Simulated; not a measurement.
# Al_Si in SiC (P6_3mc), charge +1

Wanted: the geometry of Al_Si at charge +1 in SiC (P6_3mc), and the states that it brings. We take a cell of 108 host atoms with 1 Si taken out and 1 Al put in.

Program: an electronic-structure code. Level of theory: plane-wave PAW DFT, r2SCAN; relaxation and single points of a defect supercell at fixed charge in a uniform background. Results are calculated unless marked as measured.

## Step 1: The starting structure

The cell holds 108 atoms: 53 Si, 54 C and 1 Al. Cell: a = 9.236 Å, b = 9.236 Å, c = 15.108 Å, α = 90.0°, β = 90.0°, γ = 120.0°. It derives from SiC (space group P6_3mc). Nearest the centre at fractional (0.667, 0.667, 0.500): Al101 at 0.00 Å, C71 at 1.89 Å, C107 at 1.89 Å, C59 at 1.89 Å, C104 at 1.89 Å, Si77 at 3.08 Å, Si53 at 3.08 Å, Si5 at 3.08 Å. The cell carries charge +1.

Screening for the image-charge correction: ε∞ = (7.09, 7.09, 7.35), ε0 = (10.43, 10.43, 10.95), computed on the host (DFPT, PBEsol, on the r2SCAN cell), and a cell off the functional's own equilibrium shifts the ionic part.

The cell's shortest repeat is 9.2 Å.

The run is spin-polarised, with the moment locked to 2 μB.

## Step 2: Relaxation, r2SCAN

Each atom starts 0.05 Å or so off its site in a random direction: a symmetric start keeps its symmetry, and would miss off-centre moves and Jahn–Teller distortions. Forces are taken at one point at (¼, ¼, ¼). The cell holds 1 electron fewer than the neutral one, with a uniform background that keeps it neutral on the whole. The moment is locked at 2 μB to get this spin state; other moments, where tried, are runs of their own.

The input, qp1_M2.relax/input.yaml:

```yaml
crystal:
  lattice:
    - [3.07866498, 0.0, 0.0]
    - [-1.53933249, 2.66620208, 0.0]
    - [0.0, 0.0, 15.1078644]
  atoms:
    - { symbol: Si, position: [0.33333333, 0.66666667, 0.8329854] }
    - { symbol: Si, position: [0.66666667, 0.33333333, 0.3329854] }
    - { symbol: Si, position: [0.66666667, 0.33333333, 0.66650102] }
    - { symbol: Si, position: [0.33333333, 0.66666667, 0.16650102] }
    - { symbol: Si, position: [0.0, 0.0, 0.49972248] }
    - { symbol: Si, position: [0.0, 0.0, 0.99972248] }
    - { symbol: C, position: [0.0, 0.0, 0.87436694] }
    - { symbol: C, position: [0.0, 0.0, 0.37436694] }
    - { symbol: C, position: [0.33333333, 0.66666667, 0.70799668] }
    - { symbol: C, position: [0.66666667, 0.33333333, 0.20799668] }
    - { symbol: C, position: [0.66666667, 0.33333333, 0.54152848] }
    - { symbol: C, position: [0.33333333, 0.66666667, 0.04152848] }
  supercell: [3, 3, 1]
  defects: [{ substitution: { at: 100, symbol: Al } }]
total_charge: 1
basis:
  ecutwfc: 500
  xc_grid: 2
hamiltonian:
  xc: r2scan
  pseudopotentials: { kind: paw, paw: { folder: soft_1 } }
kpoints:
  mp_grid: { grid: [1, 1, 1], shift: [0.25, 0.25, 0.25] }
magnetization:
  spin_polarized: true
  initial_magnetization: 2
  spin_locking: { lock_magnetization: hard }
scf:
  occupations: { method: fixed }
  max_iter: 100
output:
  forces: true
  charged_corrections:
    epsilon: [7.09, 7.09, 7.35]
    static_epsilon: [10.43, 10.43, 10.95]
relax:
  f_tol: 0.02
  max_steps: 80
  random_displacement: { amplitude: 0.05, seed: 4910 }
checkpoint:
  write: "../qp1_M2.relax.run"
  compress: false
  write_wavefunctions: true
  write_every: 100000
```

Started as:

```sh
$ dft run input.yaml --threads 4 --pin off --max-ram 15073MiB --backend cpu --events-out ev --progress --plain --runs-dir out
```

Numbers of over 12 decimals in the logs are rounded to 6 here.

Output:

```text
[... repeated set-up lines and file paths are left out, and long positions are rounded to six places ...]
Warning: This run holds its total moment fixed (magnetization.spin_locking.lock_magnetization: hard) and mixes its density by anderson or broyden (scf.mixing.algorithm, typed or taken by auto). [...]
Engine: dft, aarch64-unknown-linux-gnu
Pseudopotentials: kind: paw
Pseudopotential: Si, paw, valence charge 4, recommended cutoff 500 eV (meta_gga), soft_1/Si.paw
Pseudopotential: C, paw, valence charge 4, recommended cutoff 500 eV (meta_gga), soft_1/C.paw
Pseudopotential: Al, paw, valence charge 3, recommended cutoff 500 eV (meta_gga), soft_1/Al.paw
Functional definition: r2SCAN
  parameter k0 = 0.174
  parameter k1 = 0.065
  parameter a1 = 4.9479
  exchange = r2scan_x(k0 = k0, k1 = k1, a1 = a1)
  correlation = r2scan_c
Crystal: 108 atoms, lattice volume = 1116.095 Å³
Basis set: ecut = 500 eV, 28399 PW (Γ), exchange–correlation on 144×144×240 points (8 copies of the dense FFT grid, shifted against one another)
Bands: 324, of which v1, the nominal top of the filled ones, is band 215 counted from 1 (214 counted from 0)
Symmetry: 1 space group operations
k-points: 1
Non-local potential: Si, projectors of the file, l = 0: 2, l = 1: 2, l = 2: 1
Non-local potential: C, projectors of the file, l = 0: 2, l = 1: 2, l = 2: 1
Non-local potential: Al, projectors of the file, l = 0: 2, l = 1: 2, l = 2: 1
PAW form: soft (Blöchl's): semilocal exchange-correlation on the pseudo side does not see the compensation charge
PAW frozen core: Si, regenerated for the run's functional (the file was generated under x = pbe(κ = 0.804, μ = 0.219515), c = pbe(β = 0.066725))
PAW frozen core: C, regenerated for the run's functional (the file was generated under x = pbe(κ = 0.804, μ = 0.219515), c = pbe(β = 0.066725))
PAW frozen core: Al, regenerated for the run's functional (the file was generated under x = pbe(κ = 0.804, μ = 0.219515), c = pbe(β = 0.066725))
PAW one-centre angular grid: Si, 302 points (default); XC on 160 Gauss nodes
PAW one-centre angular grid: C, 302 points (default); XC on 219 of its mesh's 2255 points in the sphere
PAW one-centre angular grid: Al, 302 points (default); XC on 160 Gauss nodes
Initial density: superposition of atomic densities (chi_scale 0.1, normalization cell, long waves kept (reshape's long-wave potential 0.18 eV rms))
Starting moments: Σ|m| = 2 μB on 108 of 108 sites
Initial wavefunctions: pseudopotential atomic-orbital guess
Functional: x = r2scan, c = r2scan; τ floored in thin density (d = 2e-4 eV/Å³)
SCF iter   1: F=—  HF=-48115.283105 eV  |F-HF|=—  |Δ(HF+E_count)|=         —  Δρ=7.29e-2 (↑7.29e-2 ↓7.13e-2)  dr2=2.97e2  dr2_τ=7.42e0  dr2_m=2.45e-2  M=2.000 μB ∫|m|=2.002 μB  β_m=1.20  ethr=3.10e-3  ⟨swp⟩=5.0  Hψ=2213  notcnv=0  defer=212
preconditioner: auto → Resta (q_TF=auto, 2.327 Å⁻¹)  ε∞=3.8  [insulator: Δε(μ)=0.077 eV  Ē_g=13.679 eV  n_scr=244 (ndim 8)  ℏωp=23.0 eV  f_vac=0.000  ε∞_Penn≈3.8]
spin=Collinear: Resta preconditioning applied to the charge; magnetization (m = ρ↑ − ρ↓) channel mixes plain (no charge-response kernel on spin).
SCF iter   2: F=—  HF=-48057.165432 eV  |F-HF|=—  |Δ(HF+E_count)|=    5.81e1  Δρ=4.20e-2 (↑4.20e-2 ↓4.17e-2)  dr2=9.44e1  dr2_τ=4.04e-1  dr2_m=3.83e-2  M=2.000 μB ∫|m|=2.323 μB  β_m=1.20  ethr=3.10e-3  ⟨swp⟩=3.0  Hψ=1103  notcnv=0  defer=214  κ⁻¹=1.0e0(r=1)
SCF iter   3: F=—  HF=-48039.701745 eV  |F-HF|=—  |Δ(HF+E_count)|=    1.75e1  Δρ=1.64e-2 (↑1.63e-2 ↓1.64e-2)  dr2=9.01e0  dr2_τ=3.98e-2  dr2_m=2.71e-2  M=2.000 μB ∫|m|=2.458 μB  β_m=1.20  ethr=3.10e-3  ⟨swp⟩=3.0  Hψ=883  notcnv=0  defer=214  κ⁻¹=6.8e-2(r=2)
SCF iter   4: F=—  HF=-48040.369806 eV  |F-HF|=—  |Δ(HF+E_count)|=   6.68e-1  Δρ=1.05e-2 (↑1.05e-2 ↓1.04e-2)  dr2=2.83e0  dr2_τ=1.59e-2  dr2_m=4.15e-3  M=2.000 μB ∫|m|=2.318 μB  β_m=1.20  ethr=2.10e-3  ⟨swp⟩=3.0  Hψ=1007  notcnv=0  defer=214  κ⁻¹=7.6e-3(r=3)
SCF iter   5: F=—  HF=-48040.807531 eV  |F-HF|=—  |Δ(HF+E_count)|=   4.38e-1  Δρ=4.34e-3 (↑4.16e-3 ↓4.34e-3)  dr2=5.89e-1  dr2_τ=3.15e-3  dr2_m=2.89e-3  M=2.000 μB ∫|m|=2.264 μB  β_m=1.20  ethr=6.57e-4  ⟨swp⟩=2.0  Hψ=446  notcnv=0  defer=214  κ⁻¹=1.1e-3(r=4)
SCF iter   6: F=—  HF=-48040.868537 eV  |F-HF|=—  |Δ(HF+E_count)|=   6.10e-2  Δρ=1.48e-3 (↑1.42e-3 ↓1.48e-3)  dr2=5.86e-2  dr2_τ=1.13e-3  dr2_m=4.62e-3  M=2.000 μB ∫|m|=2.292 μB  β_m=1.20  ethr=1.37e-4  ⟨swp⟩=3.0  Hψ=819  notcnv=0  defer=214  κ⁻¹=5.6e-4(r=5)
SCF iter   7: F=—  HF=-48040.890916 eV  |F-HF|=—  |Δ(HF+E_count)|=   2.24e-2  Δρ=6.67e-4 (↑5.91e-4 ↓6.67e-4)  dr2=1.29e-2  dr2_τ=1.49e-4  dr2_m=5.62e-4  M=2.000 μB ∫|m|=2.278 μB  β_m=1.20  ethr=1.36e-5  ⟨swp⟩=2.0  Hψ=772  notcnv=0  defer=214  κ⁻¹=1.0e-4(r=6)
SCF iter   8: F=—  HF=-48040.892661 eV  |F-HF|=—  |Δ(HF+E_count)|=   1.74e-3  Δρ=4.29e-4 (↑4.27e-4 ↓4.29e-4)  dr2=4.25e-3  dr2_τ=3.60e-5  dr2_m=1.57e-5  M=2.000 μB ∫|m|=2.271 μB  β_m=1.20  ethr=3.00e-6  ⟨swp⟩=2.0  Hψ=791  notcnv=0  defer=214  κ⁻¹=7.9e-6(r=7)
SCF iter   9: F=—  HF=-48040.893645 eV  |F-HF|=—  |Δ(HF+E_count)|=   9.84e-4  Δρ=1.41e-4 (↑1.36e-4 ↓1.41e-4)  dr2=5.24e-4  dr2_τ=5.77e-6  dr2_m=2.26e-5  M=2.000 μB ∫|m|=2.275 μB  β_m=1.20  ethr=9.88e-7  ⟨swp⟩=2.5  Hψ=1029  notcnv=0  defer=214  κ⁻¹=1.7e-6(r=8)
SCF iter  10: F=—  HF=-48040.893888 eV  |F-HF|=—  |Δ(HF+E_count)|=   2.43e-4  Δρ=6.73e-5 (↑5.59e-5 ↓6.73e-5)  dr2=1.45e-4  dr2_τ=1.37e-6  dr2_m=5.31e-6  M=2.000 μB ∫|m|=2.274 μB  β_m=1.20  ethr=1.22e-7  ⟨swp⟩=2.0  Hψ=762  notcnv=0  defer=214  κ⁻¹=1.5e-6(r=8)
SCF iter  11: F=—  HF=-48040.893937 eV  |F-HF|=—  |Δ(HF+E_count)|=   4.90e-5  Δρ=1.82e-5 (↑1.73e-5 ↓1.82e-5)  dr2=1.21e-5  dr2_τ=9.55e-8  dr2_m=2.97e-7  M=2.000 μB ∫|m|=2.273 μB  β_m=1.20  ethr=3.38e-8  ⟨swp⟩=2.0  Hψ=851  notcnv=0  defer=214  κ⁻¹=2.4e-6(r=8)
SCF iter  12: F=—  HF=-48040.893935 eV  |F-HF|=—  |Δ(HF+E_count)|=   2.10e-6  Δρ=1.25e-5 (↑1.20e-5 ↓1.25e-5)  dr2=5.02e-6  dr2_τ=3.34e-8  dr2_m=5.88e-8  M=2.000 μB ∫|m|=2.274 μB  β_m=1.20  ethr=2.33e-9  ⟨swp⟩=3.0  Hψ=1490  notcnv=0  κ⁻¹=1.6e-6(r=8)
SCF iter  13: F=-48040.893932 eV  HF=-48040.893932 eV  |F-HF|=1.87e-7  |Δ(HF+E_count)|=   2.47e-6  Δρ=6.30e-6 (↑6.03e-6 ↓6.30e-6)  dr2=1.22e-6  dr2_τ=1.05e-8  dr2_m=2.61e-8  M=2.000 μB ∫|m|=2.274 μB  ethr=1.17e-9  ⟨swp⟩=3.0  Hψ=1447  notcnv=0
SCF 1 converged in 13 iterations: F = -48040.893932 eV  dr2 = 1.22e-6
  greatest PAW one-centre occupation: 0.678 electrons in one spin orbital (limit 2), on the C atom at site 70 (counted from 0), in its partial waves of l = 0
[...]
SCF iter   4: F=—  HF=-48044.801037 eV  |F-HF|=—  |Δ(HF+E_count)|=   4.91e-4  Δρ=1.76e-5 (↑1.76e-5 ↓1.75e-5)  dr2=1.25e-5  dr2_τ=4.91e-8  dr2_m=6.83e-8  M=2.000 μB ∫|m|=2.279 μB  β_m=1.20  ethr=1.53e-8  ⟨swp⟩=2.5  Hψ=854  notcnv=0  defer=206  κ⁻¹=4.3e-2(r=3)
SCF iter   5: F=—  HF=-48044.801037 eV  |F-HF|=—  |Δ(HF+E_count)|=   2.60e-7  Δρ=7.72e-6 (↑7.22e-6 ↓7.72e-6)  dr2=2.10e-6  dr2_τ=1.12e-8  dr2_m=2.18e-8  M=2.000 μB ∫|m|=2.279 μB  β_m=1.20  ethr=2.90e-9  ⟨swp⟩=2.5  Hψ=819  notcnv=0  defer=206  κ⁻¹=2.6e-3(r=4)
SCF iter   6: F=—  HF=-48044.801037 eV  |F-HF|=—  |Δ(HF+E_count)|=   2.08e-7  Δρ=3.73e-6 (↑3.62e-6 ↓3.73e-6)  dr2=4.17e-7  dr2_τ=3.62e-9  dr2_m=9.39e-9  M=2.000 μB ∫|m|=2.279 μB  β_m=1.20  ethr=4.89e-10  ⟨swp⟩=2.0  Hψ=787  notcnv=0  defer=206  κ⁻¹=7.9e-4(r=5)
SCF iter   7: F=—  HF=-48044.801037 eV  |F-HF|=—  |Δ(HF+E_count)|=   1.26e-7  Δρ=2.15e-6 (↑2.01e-6 ↓2.15e-6)  dr2=1.43e-7  dr2_τ=7.99e-10  dr2_m=1.13e-9  M=2.000 μB ∫|m|=2.279 μB  β_m=1.20  ethr=2.33e-11  ⟨swp⟩=4.0  Hψ=1665  notcnv=0  κ⁻¹=1.7e-4(r=6)
SCF iter   8: F=—  HF=-48044.801037 eV  |F-HF|=—  |Δ(HF+E_count)|=   3.88e-8  Δρ=7.37e-7 (↑7.37e-7 ↓7.31e-7)  dr2=2.25e-8  dr2_τ=1.70e-10  dr2_m=8.26e-10  M=2.000 μB ∫|m|=2.279 μB  β_m=1.20  ethr=2.33e-11  ⟨swp⟩=3.5  Hψ=1487  notcnv=0  κ⁻¹=5.0e-5(r=7)
SCF iter   9: F=-48044.801037 eV  HF=-48044.801037 eV  |F-HF|=2.69e-10  |Δ(HF+E_count)|=   6.63e-9  Δρ=3.60e-7 (↑3.15e-7 ↓3.60e-7)  dr2=4.64e-9  dr2_τ=3.72e-11  dr2_m=1.39e-10  M=2.000 μB ∫|m|=2.279 μB  ethr=5.24e-12  ⟨swp⟩=3.0  Hψ=1153  notcnv=0
SCF 7 converged in 9 iterations: F = -48044.801037 eV  dr2 = 4.64e-9
relax step   7: F+E_penalty+E_count = -48044.80103731 eV  Δ(F+E_penalty+E_count) = -3.733e-4 eV  max|allowed force component| = 9.713e-3 eV/Å  Δτ_max = 0.0021 Å  (9 SCF iters, accepted)
NSCF: frozen V_eff on 1 k-points
the band table was solved once a step of the walk had ended and its energy, with any forces and stress, was formed, with the checks that follow a solve (3423 applications of the Hamiltonian). They found nothing against the state; [...]
iter 1 solved again at ethr=1.07e-12 eV; its pass at ethr=3.10e-3 eV (dr2=4.62e-9 eV) is discarded
SCF iter   1: F=—  HF=-48044.801037 eV  |F-HF|=—  |Δ(HF+E_count)|=         —  Δρ=3.60e-7 (↑3.16e-7 ↓3.60e-7)  dr2=4.66e-9  dr2_τ=3.69e-11  dr2_m=1.39e-10  M=2.000 μB ∫|m|=2.279 μB  β_m=1.20  ethr=1.07e-12  ⟨swp⟩=3.0  Hψ=2372  notcnv=0
SCF iter   2: F=-48044.801037 eV  HF=-48044.801037 eV  |F-HF|=5.31e-10  |Δ(HF+E_count)|=  8.95e-10  Δρ=2.40e-7 (↑2.33e-7 ↓2.40e-7)  dr2=2.20e-9  dr2_τ=1.08e-11  dr2_m=8.52e-12  M=2.000 μB ∫|m|=2.279 μB  ethr=1.07e-12  ⟨swp⟩=2.0  Hψ=1056  notcnv=0
SCF 8 converged in 2 iterations: F = -48044.801037 eV  dr2 = 2.20e-9
NSCF: frozen V_eff on 1 k-points
the band table was solved once a step of the walk had ended and its energy, with any forces and stress, was formed, with the checks that follow a solve (2095 applications of the Hamiltonian). They found nothing against the state; [...]
SCF converged after 2 iterations
Stability not checked: this state was not tested for a lower state beside it, because the mixer in use, unlike msr1, does not test its closes by its own steps (another_mixer; see scf.mixing.algorithm and scf.lower_state_search)
Magnetization: 2.0000 μB (216.0000 up, 214.0000 down)
Absolute magnetization: 2.2855 μB (∫|ρ↑−ρ↓|, with the PAW one-centre terms)
Spin contamination: 0.0038 ħ² per cell (⟨S²⟩ above its minimum at these occupations)
Per-site moments (μB) at R_I (Å): [(0.000252982, 0.776352), (0.00023588, 0.776963), (-0.000257578, 0.777676), [... 105 left out ...]
Free energy (F): -48044.801037 eV
Harris-Foulkes:  -48044.801037 eV  (|F-HF|=5.31e-10)
Internal energy: -48044.801037 eV  (E = F + TS)
E sigma→0 (E₀):  -48044.801037 eV
Fermi energy:    9.083348 (↑ 9.083348, ↓ 8.956766) eV
--- Per-component energies (eV) ---
  E_band       = 1346.963891
  E_kinetic    = 7171.196555
  E_local      = -5147.369377  (includes V_loc(G=0)·N_el)
  E_nonlocal   = 2367.884797
  E_hartree    = 1746.278681
  E_xc         = -5448.791182
  E_vxc        = -6326.256300  (∫ρ·V_xc dr)
  E_paw        = -33430.187001  (= ΣΔE_a)
  E_vpaw       = -505.497464  (= ΣTr[D̂ρ^β])
  E_aug_tail   = 0.000785  (compensation charges beyond the density's cutoff)
  E_vtau       = 294.447436  (kinetic-family band-sum trace: ∫τ·v_τ [+ j·A + Jᵃ·Aᵃ] dr)
  E_ewald      = -15298.365443
  E_core_change = -5.448852  (= ΣΔE_core)
  E_smearing   = -0.000000  (= −TS)
  E_closure    = 0.000000  (closes the sum)
  E_deformation_potential = 18.079271  (in the stress; not in F)
  Σ components = -48044.801037   (vs F -48044.801037, Δ=0.00e0)
--- Forces (eV/Å), atoms counted from 1 ---
  atom   1  Si     0.00054420    -0.00028536     0.00094225
  atom   2  Si     0.00200840    -0.00158849    -0.00344611
  [... 2 atoms left out ...]
  atom   5  Si     0.00183286     0.00205270     0.00047814
  [... 47 atoms left out ...]
  atom  53  Si    -0.00217528    -0.00154264    -0.00086421
  [... 5 atoms left out ...]
  atom  59  C     -0.00026323    -0.00355568     0.00164922
  [... 5 atoms left out ...]
  atom  65  Si     0.00007535     0.00401125     0.00586147
  [... 5 atoms left out ...]
  atom  71  C      0.00602486    -0.00459941    -0.00586946
  [... 5 atoms left out ...]
  atom  77  Si     0.00223203    -0.00221223     0.00282216
  [... 11 atoms left out ...]
  atom  89  Si     0.00584642    -0.00499751    -0.00145112
  [... 11 atoms left out ...]
  atom 101  Al    -0.00970823     0.00696084     0.00044876
  [... 2 atoms left out ...]
  atom 104  C      0.00120504    -0.00080543    -0.00688702
  [... 2 atoms left out ...]
  atom 107  C      0.00340904     0.00068081    -0.00217785
  [... 1 atom left out ...]
  max |Σ_I F_I| component: 6.50e-2 eV/Å
--- Charged-cell corrections in eV (Makov–Payne, q = +1.000 e, ε = [10.430, 10.430, 10.950]) ---
  F (periodic)     = -48044.801037  (uncorrected; the corrections below are reported, never added to it)
  E_corr1          = +0.166523  (monopole, q²α_M/2ε̄L, of the cell on which ε is isotropic)
  F Makov-Payne    = -48044.634515  (F + E_corr1; no measured alignment; for a localised charge, not one spread in a band: unchecked)
  no potential alignment in this run, which stands beside a crystal: run the host's input off dft write-host-input, and read the two finished runs by dft place-levels (neither reads a slab, a wire or a sheet, whose cell leaves a vacuum)
--- Band table (eV) ---
  k-point 0 ↑: bands = ["-6.4643", "-6.1866", "-6.0013", "-5.9502", [... 316 left out ...] "18.1108", "18.1347", "18.1483", "18.1985"]
  k-point 0 ↓: bands = ["-6.4394", "-6.1577", "-5.9743", "-5.9242", [... 316 left out ...] "18.1342", "18.1565", "18.1676", "18.2214"]
--- Relaxed structure (7 steps of the walk, 6 accepted, 0 SCFs on fresh bases) ---
  F+E_penalty+E_count = -48044.80103731 eV   max|allowed force component| = 9.713e-3 eV/Å
  atoms:
    - { symbol: Si, position: [0.112044, 0.221214, 0.832799] }
    - { symbol: Si, position: [0.220925, 0.111419, 0.332714] }
    [... 2 atoms left out ...]
    - { symbol: Si, position: [-0.000136, -0.000724, 0.499872] }
    [... 47 atoms left out ...]
    - { symbol: Si, position: [0.332404, 0.332227, 0.499691] }
    [... 5 atoms left out ...]
    - { symbol: C, position: [0.548550, 0.433901, 0.543206] }
    [... 5 atoms left out ...]
    - { symbol: Si, position: [0.331456, 0.666088, 0.499313] }
    [... 5 atoms left out ...]
    - { symbol: C, position: [0.548223, 0.783895, 0.543704] }
    [... 5 atoms left out ...]
    - { symbol: Si, position: [0.666984, 0.001011, 0.499150] }
    [... 11 atoms left out ...]
    - { symbol: Si, position: [0.666184, 0.334252, 0.499291] }
    [... 11 atoms left out ...]
    - { symbol: Al, position: [0.667332, 0.666836, 0.499027] }
    [... 2 atoms left out ...]
    - { symbol: C, position: [0.664939, 0.666829, 0.368007] }
    [... 2 atoms left out ...]
    - { symbol: C, position: [0.897242, 0.783337, 0.543377] }
    [... 1 atom left out ...]
```

It took 9.5 min on 4 threads of Arm Neoverse V1, shared host; peak memory 5.3 GiB; 37 min of CPU time.

Step by step:

```csv
step,energy less that of the first step (eV),largest force component (eV/Å)
1,0.0000,3.0965
2,-2.9113,1.3673
3,-3.5816,1.5469
4,-3.8980,0.2498
5,-3.8906,0.3136
6,-3.9067,0.0272
7,-3.9071,0.0097
```

Relaxation step 5 was tried and not accepted.

The atoms that moved most (Å, from the sites as typed, ahead of the random displacement, the mean shift of all atoms taken out):

| atom | dx | dy | dz | length |
| --- | --- | --- | --- | --- |
| C71 | -0.096 | 0.051 | 0.035 | 0.114 |
| C104 | -0.017 | 0.004 | -0.094 | 0.095 |
| C59 | -0.016 | -0.082 | 0.028 | 0.088 |
| C107 | 0.051 | 0.047 | 0.030 | 0.076 |
| Si50 | -0.019 | 0.005 | -0.012 | 0.023 |
| C33 | 0.010 | 0.004 | 0.018 | 0.021 |
| Si62 | -0.019 | 0.007 | -0.005 | 0.021 |
| C43 | 0.016 | -0.005 | 0.010 | 0.020 |

The largest force component ends at 0.0097 eV/Å, within the tolerance of 0.02 eV/Å. The energy fell by 3.91 eV, counted from the randomly displaced start.

Neighbours of Al101 at the end:

| atom | distance (Å) |
| --- | --- |
| C107 | 1.957 |
| C59 | 1.979 |
| C104 | 1.980 |
| C71 | 2.006 |
| Si29 | 3.057 |
| Si89 | 3.066 |
| Si5 | 3.071 |
| Si98 | 3.076 |
| Si50 | 3.085 |
| Si77 | 3.088 |
| Si53 | 3.092 |
| Si62 | 3.094 |
| Si99 | 3.094 |
| Si51 | 3.096 |
| Si65 | 3.099 |
| Si63 | 3.100 |

[end of part 1 of 2]

[Logs are printed without paths, hosts, clocks, repeated set-up lines and the standing remarks that a program may print on its own settings, such as how far it seeks lower states.]

[Hosts, paths, dates, database ids (printed as entryN), source tags and the programs' standing remarks are cut or masked in the printed files.]

[A defect's name tells the site on which it was built; relaxed atoms can leave that site.]

[For some hosts the program warned that the k-mesh of the response run may be too coarse for force constants and the static dielectric constant; such warnings are not shown here.]
